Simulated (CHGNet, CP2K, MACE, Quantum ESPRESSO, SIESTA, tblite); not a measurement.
# Bulk modulus two ways: P3N5 (Imm2) (96 atoms), MACE MPA-0 medium

The cell holds 96 atoms (36 P and 60 N). Recipe: P3N5, space group Imm2, structure from the Crystallography Open Database, 3 x 1 x 2 conventional cells; positions as listed. Then the atoms were relaxed with MACE MPA-0 medium in the fixed cell.

Calculated with MACE MPA-0 medium: MACE MPA-0 medium, trained on PBE(+U) plane-wave data, no dispersion term. The cell is scaled evenly by ±3 % in volume, with fractional positions held.

```
volume (Å³/atom)  energy less the middle row's (meV/atom)  pressure (GPa)
          8.9730                                   13.993          13.191
          9.2506                                    0.000           3.271
          9.5281                                    1.677          -4.945
```

Task: Find the bulk modulus at the middle volume from the pressures and from the energies, and check the printed pressure against the slope of the energy (1 meV/Å³ = 0.16022 GPa).

Worked:

The step is h = 0.2775 Å³. From pressures: B = −V dP/dV = 9.2506 × (13.191 − (-4.945)) / (2 × 0.2775) = 302 GPa.

From energies: B = V d²E/dV² = 9.2506 × (13.993 + (1.677)) / 0.2775² = 1882 meV/Å³ = 302 GPa.

Slope: P = −dE/dV = −(1.677 − (13.993)) / (2 × 0.2775) = 22.2 meV/Å³ = 3.56 GPa, against 3.27 GPa printed.

The two moduli agree within 0 %.

A central difference over ±3 % overstates P by about B(1 + B′)(0.03)²/6, some 0.23 GPa for B′ = 4.

Limits: three points, a static cell at zero temperature, the cell shape held; the modulus is that at 3.3 GPa, not at zero pressure.

Wall times in the study that this comes from, which may hold more runs than are used here (MACE, P3N5, 96 atoms), on shared hosts:

| run | hardware | runs | wall time |
| --- | --- | --- | --- |
| relaxation | 4 threads of Arm Neoverse V2 | 1 | 26 s |
| single point | 1 thread of Arm Neoverse V2 | 3 | 7.2 to 7.3 s each |

[Logs are printed without paths, hosts, clocks, repeated set-up lines and the standing remarks that a program may print on its own settings, such as how far it seeks lower states.]

[Hosts, paths, dates, database ids (printed as entryN), source tags and the programs' standing remarks are cut or masked in the printed files.]

[This study's Quantum ESPRESSO runs used version 7.5.]
